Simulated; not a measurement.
# Self-trapping of an added hole in CsBr (Fm-3m), part 3 of 3

Question: is an added hole in CsBr (Fm-3m) a free carrier or a small polaron? The trial puts it on a pair of Br atoms pulled together. The model is a cell of 54 host atoms; several levels of theory are compared, with their cost.

Plane-wave PAW DFT, PBEsol+U; relaxation of all atoms of a supercell at fixed charge in a uniform background; PAW set soft_1.

So far. Step 7 (Relaxing again with PBEsol+U (6 eV)): From the single point at the end of this step. Largest moments: 0.40 μB on Br28, 0.39 μB on Br10 and 0.00 μB on Cs33. The sizes of the moments in the atoms' spheres add to about 0.8 μB, shared by 2.0 atoms in effect, 99 % of it within 3.2 Å of the largest: the carrier is localised at or next to the trial site.

In doubt: warnings of the run leave room for a lower electronic state (in some of the runs), so energies may not be the lowest and differences between runs may mislead.

**8. Relaxing again with PBEsol+U (3 eV)**

U goes from 6.0 to 3.0 eV, from the same distorted start, to see how the trapping follows it.

File qp1_M1_trap.U3relax/input.yaml:

```yaml
crystal:
  lattice:
    - [0.0, 10.79294657, 10.79294657]
    - [10.79294657, 0.0, 10.79294657]
    - [10.79294657, 10.79294657, 0.0]
  atoms:
    - { symbol: Cs, position: [0.0, 0.0, 0.0] }
    - { symbol: Br, position: [0.166667, 0.166667, 0.166667] }
[... 7 atom lines left out ...]
    - { symbol: Br, position: [0.241901, 0.5, 0.5], spin: 0.5 }
[... 6 atom lines left out ...]
    - { symbol: Cs, position: [0.0, 0.666667, 0.666667] }
[... 9 atom lines left out ...]
    - { symbol: Cs, position: [0.333333, 0.333333, 0.333333] }
    - { symbol: Br, position: [0.424766, 0.5, 0.5], spin: 0.5 }
    - { symbol: Cs, position: [0.333333, 0.333333, 0.666667] }
[... 3 atom lines left out ...]
    - { symbol: Cs, position: [0.333333, 0.666667, 0.333333] }
[... 20 atom lines left out ...]
    - { symbol: Br, position: [0.833333, 0.833333, 0.833333] }
  host:
    repeats: [3, 3, 3]
    atoms:
      - { symbol: Cs, position: [0.0, 0.0, 0.0] }
      - { symbol: Br, position: [0.5, 0.5, 0.5] }
total_charge: 1
basis:
  ecutwfc: 420
  xc_grid: 2
hamiltonian:
  xc: pbesol
  hubbard:
    sites: [{ species: Br, l: p, u_eff: 3.0 }]
    projectors: ortho-atomic
  pseudopotentials: { kind: paw, paw: { folder: soft_1 }, xc_functional: pbe }
kpoints:
  mp_grid: { grid: [1, 1, 1] }
magnetization:
  spin_polarized: true
  initial_magnetization: 1
  spin_locking: { lock_magnetization: hard }
scf:
  occupations: { method: fixed }
  max_iter: 100
output:
  forces: true
  charged_corrections:
    epsilon: 2.65
    static_epsilon: 5.78
    defect_position: [0.333333, 0.5, 0.5]
relax:
  f_tol: 0.02
  max_steps: 60
  random_displacement: { amplitude: 0.02, seed: 8779 }
checkpoint:
  write: "../qp1_M1_trap.U3relax.run"
  compress: false
  write_wavefunctions: true
  write_every: 100000
```

The run is started by

```sh
$ dft run input.yaml --threads 4 --pin off --max-ram 9420MiB --backend cpu --events-out ev --progress --plain --runs-dir out
```

Run time: 4.3 min. Hardware: 4 threads of Arm Neoverse V1, shared host; peak memory 3.9 GiB; 17 min of CPU time.

The relaxation took 7 steps and gained 1.88 eV from the distorted start.

From the single point at the end of this step. Largest moments: 0.39 μB on Br28, 0.39 μB on Br10 and 0.00 μB on Cs33. The sizes of the moments in the atoms' spheres add to about 0.8 μB, shared by 2.0 atoms in effect, 99 % of it within 3.2 Å of the largest: the carrier is localised at or next to the trial site.

The energy against the free carrier goes from -1.83 eV (PBEsol+U (10 eV)) to -0.08 eV, and the gap from 8.25 to 5.57 eV.

**9. Relaxing again with PBEsol**

As a control, the same structure relaxes without exact exchange or U. The start is the structure of PBEsol+U (10 eV). The final points of this step sample the zone centre alone, those of the first one point at (¼, ¼, ¼).

File qp1_M1_trap.semirelax/input.yaml:

```yaml
crystal:
  checkpoint: "../qp1_M1_trap.U10relax.run"
  host: checkpoint
total_charge: 1
basis:
  ecutwfc: 420
  xc_grid: 2
hamiltonian:
  xc: pbesol
  pseudopotentials: { kind: paw, paw: { folder: soft_1 }, xc_functional: pbe }
kpoints:
  mp_grid: { grid: [1, 1, 1] }
magnetization:
  spin_polarized: true
  initial_magnetization: 1
  spin_locking: { lock_magnetization: hard }
scf:
  occupations: { method: fermi_dirac, width: 0.01 }
  max_iter: 100
output:
  forces: true
  charged_corrections:
    epsilon: 2.65
    static_epsilon: 5.78
    defect_position: [0.333333, 0.5, 0.5]
relax:
  f_tol: 0.02
  max_steps: 60
  escape_saddle: false
checkpoint:
  write: "../qp1_M1_trap.semirelax.run"
  compress: false
  write_wavefunctions: true
  write_every: 100000
```

Wall time 2 min (4 threads); peak memory 4.1 GiB.

The relaxation took 3 steps and gained 0.01 eV.

From the single point at the end of this step. Largest moments: 0.38 μB on Br28, 0.38 μB on Br10 and 0.00 μB on Br42. The sizes of the moments in the atoms' spheres add to about 0.8 μB, shared by 2.1 atoms in effect, 97 % of it within 3.2 Å of the largest: the carrier is localised at or next to the trial site.

Uncorrected, this state lies 0.25 eV above the carrier in the undistorted cell, so it isn't favoured at this level.

The energy against the free carrier goes from -1.83 eV (PBEsol+U (10 eV)) to 0.51 eV, and the gap from 8.25 to 4.33 eV.

**10. Relaxing again with r2SCAN**

The relaxed structure is now handed to a plain semilocal functional and relaxed again, to see what is left without exact exchange or U. The start is the structure of PBEsol+U (10 eV). The final points of this step sample the zone centre alone, those of the first one point at (¼, ¼, ¼).

qp1_M1_trap.scanrelax/input.yaml, as its differences from qp1_M1_trap.semirelax/input.yaml of step 9:

```diff
@@ -5,7 +5,7 @@
 basis:
-  ecutwfc: 420
+  ecutwfc: 500
   xc_grid: 2
 hamiltonian:
-  xc: pbesol
-  pseudopotentials: { kind: paw, paw: { folder: soft_1 }, xc_functional: pbe }
+  xc: r2scan
+  pseudopotentials: { kind: paw, paw: { folder: soft_1 } }
 kpoints:
@@ -30,3 +30,3 @@
 checkpoint:
-  write: "../qp1_M1_trap.semirelax.run"
+  write: "../qp1_M1_trap.scanrelax.run"
   compress: false
```

Wall time 6.7 min (4 threads); peak memory 6.2 GiB.

The relaxation took 5 steps and gained 0.07 eV.

From the single point at the end of this step. Largest moments: 0.40 μB on Br10, 0.40 μB on Br28 and 0.00 μB on Br50. The sizes of the moments in the atoms' spheres add to about 0.8 μB, shared by 2.1 atoms in effect, 97 % of it within 3.2 Å of the largest: the carrier is localised at or next to the trial site.

Uncorrected, this state lies 0.24 eV above the carrier in the undistorted cell, so it isn't favoured at this level.

No level is given here: it was not placed, or its alignment, its sampling or the host's magnetic order did not stand the tests.

**11. A neutral triplet from the same start, PBEsol+U (10 eV)**

An electron added to the trapped hole gives a neutral cell with two parallel spins, the model of a self-trapped exciton. It is relaxed from the same distorted start.

File q0_M2_trap.U10relax/input.yaml:

```yaml
crystal:
  lattice:
    - [0.0, 10.79294657, 10.79294657]
    - [10.79294657, 0.0, 10.79294657]
    - [10.79294657, 10.79294657, 0.0]
  atoms:
    - { symbol: Cs, position: [0.0, 0.0, 0.0] }
    - { symbol: Br, position: [0.166667, 0.166667, 0.166667] }
[... 7 atom lines left out ...]
    - { symbol: Br, position: [0.241901, 0.5, 0.5], spin: 1.0 }
[... 6 atom lines left out ...]
    - { symbol: Cs, position: [0.0, 0.666667, 0.666667] }
[... 9 atom lines left out ...]
    - { symbol: Cs, position: [0.333333, 0.333333, 0.333333] }
    - { symbol: Br, position: [0.424766, 0.5, 0.5], spin: 1.0 }
    - { symbol: Cs, position: [0.333333, 0.333333, 0.666667] }
[... 3 atom lines left out ...]
    - { symbol: Cs, position: [0.333333, 0.666667, 0.333333] }
[... 20 atom lines left out ...]
    - { symbol: Br, position: [0.833333, 0.833333, 0.833333] }
  host:
    repeats: [3, 3, 3]
    atoms:
      - { symbol: Cs, position: [0.0, 0.0, 0.0] }
      - { symbol: Br, position: [0.5, 0.5, 0.5] }
basis:
  ecutwfc: 420
  xc_grid: 2
hamiltonian:
  xc: pbesol
  hubbard:
    sites: [{ species: Br, l: p, u_eff: 10.0 }]
    projectors: ortho-atomic
  pseudopotentials: { kind: paw, paw: { folder: soft_1 }, xc_functional: pbe }
kpoints:
  mp_grid: { grid: [1, 1, 1] }
magnetization:
  spin_polarized: true
  initial_magnetization: 2
  spin_locking: { lock_magnetization: hard }
scf:
  occupations: { method: fixed }
  max_iter: 100
output:
  forces: true
  charged_corrections:
    epsilon: 2.65
    static_epsilon: 5.78
    defect_position: [0.333333, 0.5, 0.5]
relax:
  f_tol: 0.02
  max_steps: 60
  random_displacement: { amplitude: 0.02, seed: 8781 }
checkpoint:
  write: "../q0_M2_trap.U10relax.run"
  compress: false
  write_wavefunctions: true
  write_every: 100000
```

It took 5.8 min on 4 threads; peak memory 4 GiB.

The triplet lies 6.04 eV above the ground state, against a gap of 8.25 eV; 84 % of its moment in the spheres lies within 3.2 Å of Br28, so it is self-trapped.

**12. All levels of theory side by side**

| level of theory | atoms | k-points | gap (eV) | atoms that share the moment | localised | energy against the free hole (eV) | Koopmans miss (eV) | time for the trial state |
| --- | --- | --- | --- | --- | --- | --- | --- | --- |
| PBEsol+U (10 eV) | relaxed | one point at (¼, ¼, ¼) | 8.25 | 1.1 | yes | -1.83 | 1.73 | 27 min |
| PBEsol+U (6 eV) | relaxed | one point at (¼, ¼, ¼) | 6.79 | 2.0 | yes | -0.66 | -0.46 | 11 min |
| PBEsol+U (3 eV) | relaxed | one point at (¼, ¼, ¼) | 5.57 | 2.0 | yes | -0.08 | -1.03 | 6.7 min |
| PBEsol | relaxed | the zone centre alone | 4.33 | 2.1 | yes | 0.51 | - | 2.7 min |
| r2SCAN | relaxed | the zone centre alone | - | 2.1 | yes | - | - | 7.8 min |

**13. Summary of results**

| Quantity | Value |
| --- | --- |
| carrier localised (PBEsol+U (10 eV)) | yes |
| carrier localised (PBEsol+U (6 eV)) | yes |
| carrier localised (PBEsol+U (3 eV)) | yes |
| carrier localised (PBEsol) | yes |
| carrier localised (r2SCAN) | yes |
| energy of the hole against its band edge (PBEsol+U (10 eV)) | -1.83 eV |
| energy of the hole against its band edge (PBEsol+U (6 eV)) | -0.66 eV |
| energy of the hole against its band edge (PBEsol+U (3 eV)) | -0.08 eV |
| energy of the hole against its band edge (PBEsol) | 0.51 eV |
| triplet over the ground state (PBEsol+U (10 eV)) | 6.04 eV |

With PBEsol+U (6 eV) the hole is localised, shared by Br28 and Br10, and lies 0.66 eV below the free carrier: a stable small polaron at this level. The hole binds Br10 and Br28 into a pair, 5.09 Å apart without it and 2.93 Å with it (PBEsol+U (10 eV)). It stays localised at every relaxed level of theory in the table, while the energy, each against its own band edge, runs from -1.83 to 0.51 eV. The moment is shared by 1.1 to 2.1 atoms, least under PBEsol+U (10 eV). With PBEsol the localised state lies above the free carrier, so it is only metastable there. The Koopmans misses change sign among the settings checked, so a setting between them would meet the condition as computed. The Koopmans misses (1.73 eV with PBEsol+U (10 eV), 0.46 eV with PBEsol+U (6 eV) and 1.03 eV with PBEsol+U (3 eV)) allow no firm verdict on self-interaction, since a miss is smaller than the correction that enters it. U acts on all atoms of that kind, so it also moves the host's gap, from 5.57 to 8.25 eV over the rows with a level. A U on single halogen atoms favours a hole on one atom against the pair that halides commonly form. The triplet lies 6.04 eV above the ground state, against a gap of 8.25 eV; 84 % of its moment in the spheres lies within 3.2 Å of Br28, so it is self-trapped. The point with the carrier in the undistorted cell ran without the search for lower states. The rows differ in their k-points too, so differences between them mix the functional with the sampling. One trial site was relaxed, so another site or form can lie lower. Limits: one k-point off the zone centre stands for the whole zone; gap and trapping depend on the U chosen (Br p 6.0 eV); spin–orbit coupling, which can matter with heavy atoms, is left out.

[Logs are printed without paths, hosts, clocks, repeated set-up lines and the standing remarks that a program may print on its own settings, such as how far it seeks lower states.]

[Hosts, paths, dates, database ids (printed as entryN), source tags and the programs' standing remarks are cut or masked in the printed files.]

[For some hosts the program warned that the k-mesh of the response run may be too coarse for force constants and the static dielectric constant; such warnings are not shown here.]
